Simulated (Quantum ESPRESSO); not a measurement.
# TePb (Fm-3m): thermal conductivity from displaced supercells, part 3 of 5

Wanted: κ(T) of TePb with its sensitivity to mesh, solver and scattering.

Measurements to reproduce:
- thermal conductivity 2.4 W/m/K near room temperature (given in “Ultralow thermal conductivity from transverse acoustic phonon suppression in distorted crystalline \alpha-MgAgSb”, 2020, arxiv:2001.07070)
- thermal conductivity 2.4 W/m/K near room temperature (given in “Ultralow thermal conductivity from transverse acoustic phonon suppression in distorted crystalline α-MgAgSb”, 2020, pmc:7029039)

Quantum ESPRESSO 7.5; DFT PBE, scalar-relativistic, plane waves, GBRV ultrasoft pseudopotentials.

So far. Step 2 (Probe on a coarse mesh): The start is under 2.0 GPa at this level and looks like an insulator or semiconductor on this mesh. Step 3 (Relaxation): After the last step pw.x solved the final cell once more on a basis chosen for it, which moves the energy without moving the atoms. The relaxed cell has a = 6.563 Å (conventional setting).

## Step 4: Self-consistent run

A tight ground state at this cell gives the energy of this member; its pressure is the stress at this cutoff, which can carry an offset from the finite basis.

scf.in reads:

```
 &control
    calculation='scf',
    prefix='x',
    outdir='./tmp',
    pseudo_dir='./pseudo',
    tprnfor=.true.,
    tstress=.true.,
 /
 &system
    ibrav=0,
    nat=2,
    ntyp=2,
    ecutwfc=40.0,
    ecutrho=240.0,
    occupations='fixed',
    nbnd=12,
 /
 &electrons
    conv_thr=1.0d-12,
    mixing_beta=0.7,
    electron_maxstep=100,
 /
ATOMIC_SPECIES
 Te    127.6000  Te.upf
 Pb    207.2000  Pb.upf
CELL_PARAMETERS angstrom
     0.000000000    3.281530339    3.281530339
     3.281530339    0.000000000    3.281530339
     3.281530339    3.281530339    0.000000000
ATOMIC_POSITIONS crystal
 Te     0.500000000   0.500000000   0.500000000
 Pb     0.000000000   0.000000000   0.000000000
K_POINTS automatic
 8 8 8 0 0 0
```

On the command line:

```bash
OMP_NUM_THREADS=1 mpirun -n 8 pw.x -nk 8 -in scf.in > scf.out
```

The program printed:

```text
[banner, memory and clock lines left out]
Program PWSCF v.7.5

     Message from routine setup:
     using ibrav=0 with symmetry is DISCOURAGED, use correct ibrav instead

     G-vector sticks info

     bravais-lattice index     =            0
     lattice parameter (alat)  =       8.7698  a.u.
     unit-cell volume          =     476.9313 (a.u.)^3
     number of atoms/cell      =            2
     number of atomic types    =            2
     number of electrons       =        20.00
     number of Kohn-Sham states=           12
     kinetic-energy cutoff     =      40.0000  Ry
     charge density cutoff     =     240.0000  Ry
     scf convergence threshold =      1.0E-12
     mixing beta               =       0.7000
     number of iterations used =            8  plain     mixing
     Exchange-correlation= SLA  PW   PBE  PBE
                           (   1   4   3   4   0   0   0)

     celldm(1)=   8.769812  celldm(2)=   0.000000  celldm(3)=   0.000000
     celldm(4)=   0.000000  celldm(5)=   0.000000  celldm(6)=   0.000000

     crystal axes: (cart. coord. in units of alat)
               a(1) = (   0.000000   0.707107   0.707107 )
               a(2) = (   0.707107   0.000000   0.707107 )
               a(3) = (   0.707107   0.707107   0.000000 )

     reciprocal axes: (cart. coord. in units 2 pi/alat)
               b(1) = ( -0.707107  0.707107  0.707107 )
               b(2) = (  0.707107 -0.707107  0.707107 )
               b(3) = (  0.707107  0.707107 -0.707107 )

     PseudoPot. # 1 for Te read from file:
     ./pseudo/Te.upf
     Pseudo is Ultrasoft + core correction, Zval =  6.0
     Using radial grid of  891 points,  5 beta functions with:
                l(1) =   0
                l(2) =   0
                l(3) =   1
                l(4) =   1
                l(5) =   2
     Q(r) pseudized with  6 coefficients,  rinner =    1.800   1.800   1.800
                                                       1.800   1.800

     PseudoPot. # 2 for Pb read from file:
     ./pseudo/Pb.upf
     Pseudo is Ultrasoft + core correction, Zval = 14.0
     Using radial grid of  899 points,  6 beta functions with:
                l(1) =   0
                l(2) =   0
                l(3) =   1
                l(4) =   1
                l(5) =   2
                l(6) =   2
     Q(r) pseudized with  6 coefficients,  rinner =    1.000   1.000   1.000
                                                       1.000   1.000

     atomic species   valence    mass     pseudopotential
     Te                6.00   127.60000     Te( 1.00)
     Pb               14.00   207.20000     Pb( 1.00)

     48 Sym. Ops., with inversion, found

   Cartesian axes

     site n.     atom                  positions (alat units)
         1        Te     tau(   1) = (   0.7071068   0.7071068   0.7071068  )
         2        Pb     tau(   2) = (   0.0000000   0.0000000   0.0000000  )

     number of k points=    29
                       cart. coord. in units 2pi/alat
        k(    1) = (   0.0000000   0.0000000   0.0000000), wk =   0.0039062
        k(    2) = (   0.0883883   0.0883883  -0.0883883), wk =   0.0312500
        k(    3) = (   0.1767767   0.1767767  -0.1767767), wk =   0.0312500
        k(    4) = (   0.2651650   0.2651650  -0.2651650), wk =   0.0312500
        k(    5) = (  -0.3535534  -0.3535534   0.3535534), wk =   0.0156250
        k(    6) = (   0.1767767   0.0000000   0.0000000), wk =   0.0234375
        k(    7) = (   0.2651650   0.0883883  -0.0883883), wk =   0.0937500
        k(    8) = (   0.3535534   0.1767767  -0.1767767), wk =   0.0937500
        k(    9) = (  -0.2651650  -0.4419417   0.4419417), wk =   0.0937500
        k(   10) = (  -0.1767767  -0.3535534   0.3535534), wk =   0.0937500
        k(   11) = (  -0.0883883  -0.2651650   0.2651650), wk =   0.0937500
        k(   12) = (   0.0000000  -0.1767767   0.1767767), wk =   0.0468750
        k(   13) = (   0.3535534   0.0000000   0.0000000), wk =   0.0234375
        k(   14) = (   0.4419417   0.0883883  -0.0883883), wk =   0.0937500
        k(   15) = (  -0.1767767  -0.5303301   0.5303301), wk =   0.0937500
        k(   16) = (  -0.0883883  -0.4419417   0.4419417), wk =   0.0937500
[...]
k(   22) = (   0.3535534   0.1767767   0.0000000), wk =   0.0937500
        k(   23) = (  -0.2651650  -0.4419417   0.6187184), wk =   0.1875000
        k(   24) = (  -0.1767767  -0.3535534   0.5303301), wk =   0.0937500
        k(   25) = (  -0.1767767  -0.5303301   0.7071068), wk =   0.0937500
        k(   26) = (  -0.0883883  -0.4419417   0.6187184), wk =   0.1875000
        k(   27) = (   0.0000000  -0.3535534   0.5303301), wk =   0.0937500
        k(   28) = (  -0.7071068   0.1767767  -0.0000000), wk =   0.0468750
        k(   29) = (  -0.7071068   0.3535534   0.0000000), wk =   0.0234375

     Dense  grid:    29939 G-vectors     FFT dimensions: (  45,  45,  45)

     Smooth grid:    16361 G-vectors     FFT dimensions: (  36,  36,  36)

     Check: negative core charge=   -0.000002

     Initial potential from superposition of free atoms

     starting charge      19.9974, renormalised to      20.0000

     negative rho (up, down):  1.642E-02 0.000E+00
     Starting wfcs are   13 randomized atomic wfcs

     per-process dynamical memory:    25.0 Mb

     Self-consistent Calculation

     iteration #  1     ecut=    40.00 Ry     beta= 0.70
     Davidson diagonalization with overlap
     ethr =  1.00E-02,  avg # of iterations =  2.2

     Threshold (ethr) on eigenvalues was too large:
     Diagonalizing with lowered threshold

     Davidson diagonalization with overlap
     ethr =  2.10E-04,  avg # of iterations =  2.4

     negative rho (up, down):  1.559E-02 0.000E+00

     total energy              =    -190.70083659 Ry
     estimated scf accuracy    <       0.04061344 Ry

     iteration #  2     ecut=    40.00 Ry     beta= 0.70
     Davidson diagonalization with overlap
     ethr =  2.03E-04,  avg # of iterations =  2.7

     negative rho (up, down):  1.595E-02 0.000E+00

     total energy              =    -190.71206626 Ry
     estimated scf accuracy    <       0.01999788 Ry

     iteration #  3     ecut=    40.00 Ry     beta= 0.70
     Davidson diagonalization with overlap
     ethr =  1.00E-04,  avg # of iterations =  2.2

     negative rho (up, down):  1.592E-02 0.000E+00

     total energy              =    -190.71633514 Ry
     estimated scf accuracy    <       0.00017104 Ry

     iteration #  4     ecut=    40.00 Ry     beta= 0.70
     Davidson diagonalization with overlap
     ethr =  8.55E-07,  avg # of iterations =  6.4

     negative rho (up, down):  1.595E-02 0.000E+00

[...]
Davidson diagonalization with overlap
     ethr =  1.38E-08,  avg # of iterations =  1.9

     negative rho (up, down):  1.605E-02 0.000E+00

     total energy              =    -190.71646143 Ry
     estimated scf accuracy    <       0.00000053 Ry

     iteration #  8     ecut=    40.00 Ry     beta= 0.70
     Davidson diagonalization with overlap
     ethr =  2.65E-09,  avg # of iterations =  6.2

     negative rho (up, down):  1.605E-02 0.000E+00

     total energy              =    -190.71646178 Ry
     estimated scf accuracy    <       0.00000001 Ry

     iteration #  9     ecut=    40.00 Ry     beta= 0.70
     Davidson diagonalization with overlap
     ethr =  6.44E-11,  avg # of iterations = 10.6

     negative rho (up, down):  1.605E-02 0.000E+00

     total energy              =    -190.71646181 Ry
     estimated scf accuracy    <          5.9E-09 Ry

     iteration # 10     ecut=    40.00 Ry     beta= 0.70
     Davidson diagonalization with overlap
     ethr =  2.96E-11,  avg # of iterations =  1.9

     negative rho (up, down):  1.605E-02 0.000E+00

     total energy              =    -190.71646181 Ry
     estimated scf accuracy    <          1.8E-09 Ry

     iteration # 11     ecut=    40.00 Ry     beta= 0.70
     Davidson diagonalization with overlap
     ethr =  8.84E-12,  avg # of iterations =  4.2

     negative rho (up, down):  1.605E-02 0.000E+00

     total energy              =    -190.71646181 Ry
     estimated scf accuracy    <          2.2E-11 Ry

     iteration # 12     ecut=    40.00 Ry     beta= 0.70
     Davidson diagonalization with overlap
     ethr =  1.12E-13,  avg # of iterations = 13.4

     negative rho (up, down):  1.605E-02 0.000E+00

     total energy              =    -190.71646181 Ry
     estimated scf accuracy    <          3.6E-12 Ry

     iteration # 13     ecut=    40.00 Ry     beta= 0.70
     Davidson diagonalization with overlap
     ethr =  1.00E-13,  avg # of iterations =  1.6

     negative rho (up, down):  1.605E-02 0.000E+00

     End of self-consistent calculation

          k = 0.0000 0.0000 0.0000 (  2085 PWs)   bands (ev):

    -9.8623  -9.8623  -9.8579  -9.8579  -9.8579  -4.8470   1.0799   5.6313
     5.6313   5.6313  10.8911  10.8911

          k = 0.0884 0.0884-0.0884 (  2040 PWs)   bands (ev):

    -9.8637  -9.8637  -9.8574  -9.8559  -9.8559  -4.7220   0.7101   5.6674
     5.6674   5.8223  10.1225  10.3009

          k = 0.1768 0.1768-0.1768 (  2033 PWs)   bands (ev):

    -9.8676  -9.8676  -9.8565  -9.8506  -9.8506  -4.3638  -0.1479   5.7807
     5.7807   6.1986   8.9596   9.2914

          k = 0.2652 0.2652-0.2652 (  2030 PWs)   bands (ev):

    -9.8717  -9.8717  -9.8557  -9.8451  -9.8451  -3.8555  -1.0747   5.9525
     5.9525   6.5652   8.0383   8.4745

          k =-0.3536-0.3536 0.3536 (  2036 PWs)   bands (ev):

    -9.8734  -9.8734  -9.8553  -9.8429  -9.8429  -3.5339  -1.5531   6.0548
     6.0548   6.7989   7.6019   8.1444

          k = 0.1768 0.0000 0.0000 (  2029 PWs)   bands (ev):

    -9.8668  -9.8610  -9.8590  -9.8548  -9.8548  -4.6808   0.6512   5.3877
     5.3877   6.3465   9.0872  10.9129

          k = 0.2652 0.0884-0.0884 (  2031 PWs)   bands (ev):

    -9.8721  -9.8622  -9.8588  -9.8514  -9.8499  -4.4021   0.0688   5.2514
     5.3088   6.4653   8.4696  10.3578

          k = 0.3536 0.1768-0.1768 (  2036 PWs)   bands (ev):

    -9.8766  -9.8663  -9.8566  -9.8478  -9.8444  -3.9417  -0.7621   5.3152
     5.3920   5.9667   8.6314   9.5302

          k =-0.2652-0.4419 0.4419 (  2035 PWs)   bands (ev):

    -9.8779  -9.8701  -9.8544  -9.8452  -9.8422  -3.5143  -1.4091   5.1312
     5.5836   5.9683   8.5267   8.8495

          k =-0.1768-0.3536 0.3536 (  2035 PWs)   bands (ev):

    -9.8750  -9.8715  -9.8541  -9.8447  -9.8446  -3.6221  -1.2718   4.8183
     5.9612   6.4086   8.0972   8.3781

          k =-0.0884-0.2652 0.2652 (  2037 PWs)   bands (ev):

    -9.8699  -9.8697  -9.8556  -9.8499  -9.8469  -4.1066  -0.5295   4.8027
     6.1555   6.6675   8.1439   8.4777

          k = 0.0000-0.1768 0.1768 (  2027 PWs)   bands (ev):

    -9.8668  -9.8648  -9.8572  -9.8545  -9.8515  -4.5192   0.2432   5.1229
     5.9855   6.3193   9.0041   9.2488

          k = 0.3536 0.0000 0.0000 (  2020 PWs)   bands (ev):

    -9.8812  -9.8618  -9.8577  -9.8474  -9.8474  -4.2166  -0.0240   4.8731
     4.8731   5.5495   9.3311  11.2552

          k = 0.4419 0.0884-0.0884 (  2035 PWs)   bands (ev):

    -9.8887  -9.8615  -9.8587  -9.8442  -9.8427  -3.8527  -0.4731   4.5223
     4.7449   4.8505  10.2541  10.7350

          k =-0.1768-0.5303 0.5303 (  2044 PWs)   bands (ev):

    -9.8902  -9.8625  -9.8576  -9.8440  -9.8404  -3.4525  -1.0426   3.8842
     4.8976   5.0821   9.9517  10.1879

          k =-0.0884-0.4419 0.4419 (  2041 PWs)   bands (ev):

    -9.8852  -9.8666  -9.8521  -9.8469  -9.8425  -3.3557  -1.2652   3.6766
     5.3141   5.5755   9.2260   9.3359

          k = 0.0000-0.3536 0.3536 (  2029 PWs)   bands (ev):

[...]
k = 0.5303-0.0000 0.0000 (  2048 PWs)   bands (ev):

[...]
k =-0.0884-0.6187 0.6187 (  2047 PWs)   bands (ev):

[...]
k = 0.0000-0.5303 0.5303 (  2045 PWs)   bands (ev):

[...]
k =-0.7071 0.0000 0.0000 (  2044 PWs)   bands (ev):

[...]
k = 0.3536 0.1768 0.0000 (  2036 PWs)   bands (ev):

    -9.8783  -9.8630  -9.8586  -9.8477  -9.8462  -4.0727  -0.4024   4.5778
     5.5231   5.8737   8.9635   9.5268

          k =-0.2652-0.4419 0.6187 (  2041 PWs)   bands (ev):

    -9.8825  -9.8659  -9.8554  -9.8461  -9.8430  -3.6276  -0.9989   4.2495
     4.8764   6.1839   8.5597   9.8222

          k =-0.1768-0.3536 0.5303 (  2026 PWs)   bands (ev):

    -9.8839  -9.8675  -9.8523  -9.8477  -9.8412  -3.3689  -1.3235   4.2803
     4.4632   6.4140   8.1916  10.3081

          k =-0.1768-0.5303 0.7071 (  2051 PWs)   bands (ev):

    -9.8950  -9.8607  -9.8590  -9.8423  -9.8399  -3.5241  -0.7383   3.7207
     4.1219   5.2951  10.0294  10.9448

          k =-0.0884-0.4419 0.6187 (  2041 PWs)   bands (ev):

    -9.8944  -9.8621  -9.8561  -9.8458  -9.8382  -3.2666  -1.0473   3.3358
     3.9265   5.9274   9.0891  11.2989

          k = 0.0000-0.3536 0.5303 (  2040 PWs)   bands (ev):

    -9.8889  -9.8650  -9.8512  -9.8498  -9.8400  -3.3162  -1.1440   3.5123
     4.2020   6.4225   8.3851  10.8292

          k =-0.7071 0.1768-0.0000 (  2044 PWs)   bands (ev):

    -9.9032  -9.8616  -9.8570  -9.8410  -9.8365  -3.2636  -0.7531   2.8427
     3.9516   5.1309  10.4085  10.8291

          k =-0.7071 0.3536 0.0000 (  2048 PWs)   bands (ev):

    -9.8954  -9.8624  -9.8515  -9.8515  -9.8365  -3.1865  -1.0356   3.3358
     3.3358   6.5097   8.5089  11.9790

     highest occupied, lowest unoccupied level (ev):     6.7989    7.6019

!    total energy              =    -190.71646181 Ry
     estimated scf accuracy    <          4.4E-13 Ry

     The total energy is the sum of the following terms:
     one-electron contribution =     -48.32103046 Ry
     hartree contribution      =      35.92496294 Ry
     xc contribution           =     -77.79433395 Ry
     ewald contribution        =    -100.52606035 Ry

     convergence has been achieved in  13 iterations

     negative rho (up, down):  1.605E-02 0.000E+00

     Forces acting on atoms (cartesian axes, Ry/au):

     atom    1 type  1   force =     0.00000000    0.00000000    0.00000000
     atom    2 type  2   force =    -0.00000000   -0.00000000    0.00000000

     Total force =     0.000000     Total SCF correction =     0.000000

     Computing stress (Cartesian axis) and pressure

     negative rho (up, down):  1.605E-02 0.000E+00
          total   stress  (Ry/bohr**3)                   (kbar)     P=       -0.08
  -0.00000051  -0.00000000  -0.00000000           -0.08       -0.00       -0.00
  -0.00000000  -0.00000051  -0.00000000           -0.00       -0.08       -0.00
  -0.00000000  -0.00000000  -0.00000051           -0.00       -0.00       -0.08

     XML data file, charge density, pseudopotentials, collected wavefunctions
```

The job ended after 5.8 s (8 MPI ranks of Arm Neoverse V1, shared host).

On a basis chosen for the relaxed cell the pressure is -0.008 GPa, small enough for phonons.

[end of part 3 of 5]

[Logs are printed without paths, hosts, clocks, repeated set-up lines and the standing remarks that a program may print on its own settings, such as how far it seeks lower states.]

[Hosts, paths, dates, database ids (printed as entryN), source tags and the programs' standing remarks are cut or masked in the printed files.]

[A step with changed settings may run another functional than the one named; its input shows which.]

[Of the runs on displaced cells, only some may be shown.]
